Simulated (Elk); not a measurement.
# KNiF3: moments or none, part 2 of 2

Wanted: the moments of KNiF3 and the energy gained by spin polarisation.

Elk 11.2.3 (patched build); PBE with U = 6.00 eV on Ni d; all-electron APW+lo, Dirac cores, scalar-relativistic bands.

So far. Step 2 (Run 1 (ferro +)): After 21 cycles the largest moment stands at 1.84 μB.

The database entry behind the starting cell differs from later determinations by our own check (about 0.35 % short), so it need not match the best structure at ambient conditions.

**3. Start 2: no spin polarisation**

A run without seeds gives the energy of the state without moments.

elk.in reads:

```
tasks
  0

xctype
  20

rgkmax
  7.0

nempty
  12

swidth
  0.001837

epsengy
  1e-05

maxscl
  100

lmaxi
  3

lmaxo
  10

lmaxapw
  10

sppath
  './'

avec
  7.55890449850 0.00000000000 0.00000000000
  0.00000000000 7.55890449850 0.00000000000
  0.00000000000 0.00000000000 7.55890449850

atoms
  3
  'K.in'
  1
  0.0000000000 0.0000000000 0.0000000000   0.000000 0.000000 0.000000
  'Ni.in'
  1
  0.5000000000 0.5000000000 0.5000000000   0.000000 0.000000 0.000000
  'F.in'
  3
  0.5000000000 0.5000000000 0.0000000000   0.000000 0.000000 0.000000
  0.0000000000 0.5000000000 0.5000000000   0.000000 0.000000 0.000000
  0.5000000000 0.0000000000 0.5000000000   0.000000 0.000000 0.000000

ngridk
  6 6 6

dft+u
  1 1
  2 2 0.220496 0.000000
```

On the command line:

```
$ OMP_NUM_THREADS=4 elk
```

Numbers of over 12 decimals in the logs are rounded to 6 here.

Output:

```text
Warning(gndstate): core states of species 2 leak from the muffin-tin :   0.1933816197E-02

--- INFO.OUT ---
┌─────────────────────────┐
│ Elk code version 11.2.3 │
└─────────────────────────┘

All units are atomic (Hartree, Bohr, etc.)

┌─────────────────────────────────────────────────┐
│ Ground-state run starting from atomic densities │
└─────────────────────────────────────────────────┘

Lattice vectors :
   7.558904498       0.000000000       0.000000000
   0.000000000       7.558904498       0.000000000
   0.000000000       0.000000000       7.558904498

Species : 1 (K)
 parameters loaded from : K.in
 name : potassium
 nuclear charge    :   -19.00000000
 electronic charge :    19.00000000
 atomic mass :    71271.84090
 muffin-tin radius :    2.400000000
 number of radial points in muffin-tin :    993
 inner part over the whole radius :   0.9891652203E-02
 number on inner part of muffin-tin    :    697
 approximate nuclear radius :   0.6514746337E-04
 number of mesh points to nuclear radius :    319
 atomic positions (lattice), magnetic fields (Cartesian) :
  1 :   0.00000000  0.00000000  0.00000000    0.00000000  0.00000000  0.00000000

Species : 2 (Ni)
 parameters loaded from : Ni.in
 name : nickel
 nuclear charge    :   -28.00000000
 electronic charge :    28.00000000
 atomic mass :    106991.5231
 muffin-tin radius :    2.034246681
 number of radial points in muffin-tin :    993
 inner part over the whole radius :   0.9962209197E-02
 number on inner part of muffin-tin    :    698
 approximate nuclear radius :   0.7325707712E-04
 number of mesh points to nuclear radius :    338
 atomic positions (lattice), magnetic fields (Cartesian) :
  1 :   0.50000000  0.50000000  0.50000000    0.00000000  0.00000000  0.00000000

Species : 3 (F)
 parameters loaded from : F.in
 name : fluorine
 nuclear charge    :   -9.000000000
 electronic charge :    9.000000000
 atomic mass :    34631.97045
 muffin-tin radius :    1.695205568
 number of radial points in muffin-tin :    593
 inner part over the whole radius :   0.9961839922E-02
 number on inner part of muffin-tin    :    408
 approximate nuclear radius :   0.5278478738E-04
 number of mesh points to nuclear radius :    176
 atomic positions (lattice), magnetic fields (Cartesian) :
  1 :   0.50000000  0.50000000  0.00000000    0.00000000  0.00000000  0.00000000
  2 :   0.00000000  0.50000000  0.50000000    0.00000000  0.00000000  0.00000000
  3 :   0.50000000  0.00000000  0.50000000    0.00000000  0.00000000  0.00000000

Total number of atoms per unit cell :    5
Total muffin-tin volume :    154.3849234
 ratio of muffin-tin to unit cell volume :   0.3574607082

Spin treatment :
 spin-unpolarised

Number of Bravais lattice symmetries :   48
Number of crystal symmetries         :   48
Crystal has inversion symmetry
Real symmetric eigensolver will be used

k-point grid :      6     6     6
k-point offset :    0.000000000       0.000000000       0.000000000
k-point set is reduced with full crystal symmetry group
Total number of k-points :       20

Muffin-tin radius times maximum |G+k| :    7.000000000
 using average radius
Maximum |G+k| for APW functions       :    3.676523348
Maximum (1/2)|G+k|²                   :    6.758411962
Maximum |G| for potential and density :    12.00000000
Constant for pseudocharge density :    7
 order of it for each species :   14  14  14
 order of it for pair densities of each species (exact exchange by exxq0 0: 18) :   14  11   7
Radial integration step length :    1

G-vector grid sizes :     30    30    30
Number of G-vectors :    12557

Maximum angular momentum used for
 APW functions            :   10
 outer part of muffin-tin :   10
 inner part of muffin-tin :    3

Number of empty states         :     60
Total number of valence states :     84
Total number of core states    :     28

Third-order local-orbitals added for an l without core states : T
Total number of local-orbitals :     63

Exchange-correlation functional :     20     0     0
 Perdew-Burke-Ernzerhof, Phys. Rev. Lett. 77, 3865 (1996)
 gradient requirement :    1
 generalised gradient approximation (GGA)

DFT+U calculation
 fully localised limit (FLL)
 see Phys. Rev. B 52, R5467 (1995)
 species : 2 (Ni), l = 2, U =   0.22049600, J =   0.00000000

Smearing type :    3
 Fermi-Dirac
Smearing width :   0.1837000000E-02
Effective electronic temperature (K) :    580.0787206

Mixing type :    3
 Broyden mixing, J. Phys. A: Math. Gen. 17, L317 (1984)

Kohn-Sham potential initialised from atomic data

┌──────────────────────────────┐
│ Self-consistent loop started │
└──────────────────────────────┘

┌─────────────────┐
│ Loop number : 1 │
└─────────────────┘

Energies :
 Fermi                       :    -0.26124238046570E-01
 sum of occupied eigenvalues :     -1384.1582513691
 electron kinetic            :      2454.4181515195
 core electron kinetic       :      2181.7435396997
 Coulomb                     :     -4749.0824959776
 Coulomb potential           :     -3659.4866500897
 nuclear-nuclear             :     -384.79460016767
 electron-nuclear            :     -5080.3530859608
 Hartree                     :      716.06519015088
 Madelung                    :     -2919.3391709328
 xc potential                :     -179.08975279891
 exchange                    :     -125.72785934153
 correlation                 :     -3.018389
 DFT+U                       :     0.711772
 electron entropic           :    -0.68281813921790E-03
 total energy                :     -2422.6995038191

Density of states at Fermi energy :    58.83575903
 (states/Hartree/unit cell)

Estimated indirect band gap :   0.4481995877E-02
 from k-point 16 to k-point 4
Estimated direct band gap   :   0.1845069578E-01
 at k-point 12

Charges :
 core                        :    28.00000000
 valence                     :    46.00000000
 interstitial                :    4.486844291
 muffin-tins (core leakage)
  species : 1 (K)
   atom 1                    :    17.54613705     ( -0.1022834795E-06)
  species : 2 (Ni)
   atom 1                    :    26.14897269     (  0.1864869797E-02)
  species : 3 (F)
   atom 1                    :    8.606015325     ( -0.2804564714E-06)
   atom 2                    :    8.606015325     ( -0.2804564714E-06)
   atom 3                    :    8.606015325     ( -0.2804564714E-06)
 total in muffin-tins        :    69.51315571
 total calculated charge     :    73.99814001
 total charge                :    74.00000000
 error                       :   0.1859987737E-02

[... earlier loops left out ...]

┌──────────────────┐
│ Loop number : 21 │
└──────────────────┘

Energies :
 Fermi                       :     0.121805
 sum of occupied eigenvalues :     -1373.6176078503
 electron kinetic            :      2450.4902129816
 core electron kinetic       :      2181.2248575591
 Coulomb                     :     -4745.4848324323
 Coulomb potential           :     -3657.9105465046
 nuclear-nuclear             :     -384.79460016767
 electron-nuclear            :     -5074.6243702455
 Hartree                     :      713.93413798078
 Madelung                    :     -2916.5295591800
 xc potential                :     -166.19727432733
 exchange                    :     -125.31597283913
 correlation                 :     -3.019199
 DFT+U                       :     0.728041
 electron entropic           :    -0.58706779421791E-03
 total energy                :     -2422.6023371865

Density of states at Fermi energy :    49.55228343
 (states/Hartree/unit cell)

Estimated indirect band gap :   0.4223949856E-02
 from k-point 16 to k-point 4
Estimated direct band gap   :   0.2091000387E-01
 at k-point 12

Charges :
 core                        :    28.00000000
 valence                     :    46.00000000
 interstitial                :    4.728975781
 muffin-tins (core leakage)
  species : 1 (K)
   atom 1                    :    17.61590174     ( -0.1014160294E-06)
  species : 2 (Ni)
   atom 1                    :    26.28004595     (  0.1933816197E-02)
  species : 3 (F)
   atom 1                    :    8.458358844     ( -0.2804003527E-06)
   atom 2                    :    8.458358844     ( -0.2804003527E-06)
   atom 3                    :    8.458358844     ( -0.2804003527E-06)
 total in muffin-tins        :    69.27102422
 total calculated charge     :    73.99807045
 total charge                :    74.00000000
 error                       :   0.1929545899E-02

┌──────────────────────────────┐
│ Self-consistent loop stopped │
└──────────────────────────────┘

Warning : core states of species 2 leak from the muffin-tin :   0.1933816197E-02

Wrote STATE.OUT
```

It took 78 s on 4 threads of Arm Neoverse V2, shared host; peak memory 0.53 GiB; 5 min of CPU time.

Numbers from this step:

* density of states at the Fermi level: 1.821 states/eV/cell
* final state: non-magnetic (no spin polarisation)

It lies 2731 meV a seeded atom over the first start.

**4. The states side by side**

These are free energies at a smearing of 0.05 eV, so its entropy term is in the differences. They are divided by the number of seeded atoms, so that cells of unlike size compare.

Orders:

```csv
start,final state,typed order kept,energy over the lowest (meV a seeded atom),largest sphere moment (μB),net moment (μB a primitive cell),DOS at the Fermi level (states/eV a primitive cell),mesh matched,CPU time (s)
ferro +,ferromagnetic,yes,0,1.84,2,0,yes,1117
no spin polarisation,non-magnetic,-,2731,0,0,1.821,yes,298.3
```

**5. Outcome**

```
lower run                               : with moments
largest site moment                     : 1.84 μB
run without spin seeds, over the lowest : 2731 meV a seeded atom
```

**Reading.** The crystal holds moments, up to 1.84 μB, and gains 2731 meV a seeded atom by them. Under a U a spinless open shell is left with part-filled orbitals, which the U penalises, so its energy is no clean measure of what the moments gain. No antiferromagnetic order was tried, so the session says nothing on how the moments order.

[Logs and program files are shortened in this print: banners, set-up blocks, solver, clock and traceback lines can be left out without a mark of their own.]

[Logs are printed without paths, hosts, clocks, repeated set-up lines and the standing remarks that a program may print on its own settings, such as how far it seeks lower states.]

[Hosts, paths, dates, database ids (printed as entryN), source tags and the programs' standing remarks are cut or masked in the printed files.]

[Where a cell is said to come from a database of computed structures, the database is the Materials Project.]
